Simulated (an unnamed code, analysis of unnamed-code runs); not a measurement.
**Li9S3N (Pm-3m):V_Li (site 2), thermodynamic levels from a 104-atom cell**

Wanted: the transition levels of a vacancy in Li9S3N (Pm-3m), from a cell of 104 host atoms with 1 Li taken out.

Method: place-levels on PBEsol runs: charge-transition levels and formation energies with image-charge correction and potential alignment at the atomic sites, in the unnamed code.

## (1) Set-up

The cell holds 103 atoms: 71 Li, 24 S and 8 N. Its edges and angles: a = 10.909 Å, b = 10.909 Å, c = 10.909 Å, α = 90.0°, β = 90.0°, γ = 90.0°. It derives from Li9S3N (space group Pm-3m). Nearest the centre at fractional (0.750, 0.750, 0.750): Li97 at 2.67 Å, Li98 at 2.67 Å, Li99 at 2.67 Å, Li93 at 2.67 Å, Li92 at 2.67 Å, Li94 at 2.67 Å, Li95 at 2.67 Å, Li96 at 2.67 Å.

The host's dielectric constants go in as inputs: 4.54 for the electrons alone, 11.18 with the ions, from a response run on this crystal (DFPT, PBEsol) at that run's own cell.

The cell's shortest repeat is 10.9 Å.

## (2) The runs of each charge state

A transition level is the Fermi level at which two charge states cost the same, so each charge needs its own total energy, at its own relaxed structure.

Random displacements of about 0.05 Å break the site symmetry at the start, so that the relaxation can reach a distorted minimum if there is one. Forces are taken at the zone centre alone. The cell holds 1 electron more than the neutral one, with a uniform background that keeps it neutral on the whole.

The sampling was tested on the host first: at the k-points planned (1x1x1 Gamma-centred) its energy lies 0.006 eV an atom from the dense-mesh value, under the bound of 0.02 eV set for this test; that bounds the host's error, not the defect's.

One state's input; the others differ in charge, spin, start and seed, and in occupations where the table says so.

Contents of qm1.relax_smeared/input.yaml:

```yaml
crystal:
  lattice:
    - [5.45472802, 0.0, 0.0]
    - [0.0, 5.45472802, 0.0]
    - [0.0, 0.0, 5.45472802]
  atoms:
    - { symbol: Li, position: [0.78303726, 0.21696274, 0.78303726] }
    - { symbol: Li, position: [0.21696274, 0.21696274, 0.21696274] }
    - { symbol: Li, position: [0.78303726, 0.78303726, 0.78303726] }
    - { symbol: Li, position: [0.21696274, 0.78303726, 0.21696274] }
    - { symbol: Li, position: [0.78303726, 0.21696274, 0.21696274] }
    - { symbol: Li, position: [0.78303726, 0.78303726, 0.21696274] }
    - { symbol: Li, position: [0.5, 0.5, 0.5] }
    - { symbol: Li, position: [0.21696274, 0.78303726, 0.78303726] }
    - { symbol: Li, position: [0.21696274, 0.21696274, 0.78303726] }
    - { symbol: S, position: [0.5, 0.5, 0.0] }
    - { symbol: S, position: [0.0, 0.5, 0.5] }
    - { symbol: S, position: [0.5, 0.0, 0.5] }
    - { symbol: "N", position: [0.0, 0.0, 0.0] }
  supercell: [2, 2, 2]
  defects: [{ vacancy: 97 }]
total_charge: -1
basis:
  ecutwfc: 420
  xc_grid: 2
hamiltonian:
  xc: pbesol
kpoints:
  mp_grid: { grid: [1, 1, 1] }
scf:
  occupations: { method: fermi_dirac, width: 0.01 }
  max_iter: 100
output:
  forces: true
  charged_corrections: { epsilon: 4.54, static_epsilon: 11.18 }
relax:
  f_tol: 0.01
  max_steps: 80
  random_displacement: { amplitude: 0.05, seed: 4064 }
checkpoint:
  write: "../qm1.relax_smeared.run"
  compress: false
  write_wavefunctions: true
  write_every: 100000
```

On the command line:

```bash
dft run input.yaml --threads 4 --pin off --max-ram 7536MiB --backend cpu --events-out ev --progress --plain --runs-dir out
```

The run of this state that the levels use, under PBEsol:

Contents of qm1.point/input.yaml:

```yaml
crystal:
  checkpoint: "../qm1.relax_smeared.run"
  host: checkpoint
total_charge: -1
basis:
  ecutwfc: 420
  xc_grid: 2
hamiltonian:
  xc: pbesol
kpoints:
  mp_grid: { grid: [1, 1, 1] }
scf:
  occupations: { method: fermi_dirac, width: 0.01 }
  max_iter: 100
output:
  forces: true
  eigenvalues: true
  charged_corrections:
    epsilon: 4.54
    static_epsilon: 11.18
    defect_position: [0.75, 0.75, 0.75]
  eigenstates: { localisation: true }
  populations: true
  band_densities: [{ bands: [v1, v1] }, { bands: [c1, c1] }]
  write_density: true
  write_potential: true
  volumetric_format: npy
checkpoint:
  read: "../qm1.relax_smeared.run"
  write: "../qm1.point.run"
  compress: false
  write_wavefunctions: false
  write_every: 100000
```

Relaxations under PBEsol at the zone centre alone; times on 4 threads of Arm Neoverse V2, shared host:

| charge | moment (μB) | occupations | outcome | steps | largest displacement against the far atoms (Å) | time |
| --- | --- | --- | --- | --- | --- | --- |
| −1 | 0 | fermi-dirac | converged | 5 | 0.13 | 37 s |
| 0 | 1 | fermi-dirac | converged | 4 | 0.14 | 83 s |

Single points under PBEsol at the zone centre alone; times on 4 threads of Arm Neoverse V2, shared host:

| charge | moment (μB) | occupations | outcome | time |
| --- | --- | --- | --- | --- |
| −1 | 0 | fermi-dirac | converged | 11 s |
| 0 | 1 | fermi-dirac | converged | 23 s |

Distances (Å) from the ideal centre to the nearest atoms after relaxation with PBEsol:

| charge | moment (μB) | 1. | 2. | 3. | 4. | 5. | 6. |
| --- | --- | --- | --- | --- | --- | --- | --- |
| −1 | 0 | Li 2.54 | Li 2.55 | Li 2.55 | Li 2.55 | Li 2.55 | Li 2.55 |
| 0 | 1 | Li 2.53 | Li 2.53 | Li 2.53 | Li 2.54 | Li 2.54 | Li 2.54 |

## (3) Levels against the band edges, PBEsol

A charged cell interacts with its images and the background, and its potential has another zero than the host's. place-levels removes the first by a point-charge model, screened by the static dielectric constant since the ions have relaxed around the charge, and the second by comparing potentials at atoms far from the defect.

The host is a run of the defect-free crystal in the same cutoffs, grids and k-points, so that basis and sampling errors cancel in part in the differences. Its band edges come from a run of the primitive cell that searches the zone for them. Chemical potentials are energies per atom of Li (bcc), run with the same functional and cutoff.

Contents of levels.point.yaml:

```yaml
host:
  run: host.point.run
  levels_from: { run: edges.point.run }
states: [qm1.point.run, q0_M1.point.run]
geometry_from:
  qm1.point.run: qm1.relax_smeared.run
  q0_M1.point.run: q0_M1.relax_smeared.run
  host.point.run: host.relax.run
chemical_potentials:
  Li:
    energy: -202.99658
    dataset: "<sha256 of the dataset>"
epsilon: 4.54
static_epsilon: 11.18
vertical:
  - { from: qm1.point.run, to: qm1.point_neutral.run }
```

On the command line:

```bash
dft place-levels levels.point.yaml -- --threads 4 --pin off --max-ram 7536MiB
```

Numbers of over 12 decimals in the logs are rounded to 6 here.

Output:

```text
[... repeated set-up lines and file paths are left out, and long positions are rounded to six places ...]
(0/-1) 0.161 eV above the valence edge, 2.205 eV under the conduction edge
formation energy of charge 0: +1.714 eV with the Fermi level at the valence edge
formation energy of charge -1: +1.875 eV with the Fermi level at the valence edge
vertical -1 to 0: no energy, since no alignment is typed
  the change from vertical[0].from (qm1.point.run) to vertical[0].to (qm1.point_neutral.run): by its potential at epsilon 4.54 it is spread over the cell along a vector, with an rms radius of about 9.1 Å (5.3 5.3 5.3 Å across the planes of the cell's [...]
  edges by pbesol of host.levels_from (edges.point.run), its mesh sampled to repeats of 27.27 Å (the valence edge -0.011 eV and the conduction edge -0.005 eV from those of the host's own run), gap 2.365 eV; the host is sampled to repeats of 10.91 Å
  the defect's cells are sampled to repeats of 10.91 Å, like sampling
  charge 0: +0.000 eV for its dipole among its images, +0.000 omitted
  states[1] (q0_M1.point.run): levels filled in part (TS 0.019 eV): its energy is of no whole electron's
  charge -1: -38782.8711 eV with its correction of +0.203 eV, at epsilon 11.18, aligned at sites: -0.0360 eV, mean over 57 atomic sites at or beyond 5.45 Å from the defect at [0.7500, 0.7500, 0.7500], with +0.000000 for the charge's moments and without [...]
  of states[1] (q0_M1.point.run): its only k-point is the zone centre, where a defect's energies can be off by tenths of an eV or more: see "From the zone centre to a mesh" in the quickstart
  of states[0] (qm1.point.run): it parts from the run at its places by a charge that spreads by about 5.3 Å along one vector (1.9 Å or more is wide), by its potential at epsilon 4.54, taken for that of held ions (one typed too small widens it), where the cell [...]
  of vertical[0].from (qm1.point.run): its only k-point is the zone centre, where a defect's energies can be off by tenths of an eV or more: see "From the zone centre to a mesh" in the quickstart; [...]
  vertical[0].to (qm1.point_neutral.run): levels filled in part (TS 0.019 eV): its energy is of no whole electron's
  of vertical[0].to (qm1.point_neutral.run): its only k-point is the zone centre, where a defect's energies can be off by tenths of an eV or more: see "From the zone centre to a mesh" in the quickstart
```

Elapsed: 0.22 s, on 4 threads of Arm Neoverse V2, shared host.

Levels between the charges placed, in eV above the valence top:

|  | gap (eV) | (0/−1) |
| --- | --- | --- |
| PBEsol | 2.37 | 0.16 |

Corrections by state:

```
charge  moment (μB)  image terms and alignment (eV)  band filling (eV)  ε used  over the lowest of its charge, as the program ranks them, band filling apart (eV)
     0          1.0                           0.000                  -       -                                                                              0.000
    −1          0.0                           0.203                  -   11.18                                                                              0.000
```

The charged structures listed were also run neutral, and place-levels reads from each pair, by the potential or the spins, how wide the charge is by which they differ; that can be the carrier of either run.

| charge | rms radius (Å) | spread where it is widest against the cell (Å) | wide from (Å) | reading |
| --- | --- | --- | --- | --- |
| −1 | 9.1 | 5.27 | 1.89 | wide |

The neutral runs of these pairs need not share the spin of the lowest neutral state, and very wide values only mean spread over the cell.

From the program's caveats on the states, each cut to its opening words:

- charge 0 (1 μB), −1: its only k-point is the zone centre, where a defect's energies can be off by tenths of an eV or more
- charge −1: it parts from the run at its places by a charge that spreads by about 5.3 Å along one vector (1.9 Å or more is wide), by its potential at epsilon 4.54, taken [...]

Chemical potentials of the elements' reference phases, run alike. Formation energies (elemental references), with the Fermi level at the valence top and at the conduction bottom (gap 2.37 eV):

```csv
charge,at valence top (eV),at conduction bottom (eV),correction included (eV)
0,1.71,1.71,0.00
−1,1.87,-0.49,0.20
```

Fermi level (eV), lowest formation energy (eV) and a bar from the least value:
```
     0.00       1.71 ##############################
     0.21       1.66 #############################
     0.43       1.45 ##########################
     0.64       1.23 #######################
     0.86       1.02 ####################
     1.07       0.80 ##################
     1.29       0.58 ###############
     1.51       0.37 ############
     1.72       0.15 #########
     1.94      -0.06 ######
     2.15      -0.28 ###
     2.37      -0.49
```

## (4) Summary of results

```yaml
gap_of_the_host: 2.37 eV (PBEsol)
level_0_minus_1: 0.16 eV above the valence top
lowest_of_the_charges_placed_just_above_the_valence_top_0p02_ev: 0
lowest_of_the_charges_placed_just_below_the_conduction_bottom_0p02_ev: −1
lowest_formation_energy_at_mid_gap_of_the_charges_run_elemental_references: 0.69 eV
```

**Reading.** Of the charges placed (−1 and 0), the lowest changes at 0.16 eV (0/−1) above the valence top, in a gap of 2.37 eV. (0/−1) lies nearer to a band edge than the share of the finite-size correction in it (0.20 eV), and that correction holds for a localised charge alone. Charges above 0 and below −1 were not placed, so these runs say nothing of levels that involve them. States placed: 0 at 1 μB; −1 at 0 μB. Other spin states or structures, where not listed, weren't placed. What this leaves open: sampling at the zone centre alone can move energies of charged and open-shell states by tenths of an eV or more in cells of this size; PBEsol makes the gap too small and tends to spread out bound carriers; where a gas molecule sets a chemical potential or the host's formation energy, its binding is uncorrected.

[Logs are printed without paths, hosts, clocks, repeated set-up lines and the standing remarks that a program may print on its own settings, such as how far it seeks lower states.]

[Hosts, paths, dates, database ids (printed as entryN), source tags and the programs' standing remarks are cut or masked in the printed files.]

[Where a table of states has a column of steps, it counts the stored structures, which are thinned; the runs took as many ionic steps or more.]

[A defect's name tells the site on which it was built; relaxed atoms can leave that site.]

[For some hosts the program warned that the k-mesh of the response run may be too coarse for force constants and the static dielectric constant; such warnings are not shown here.]
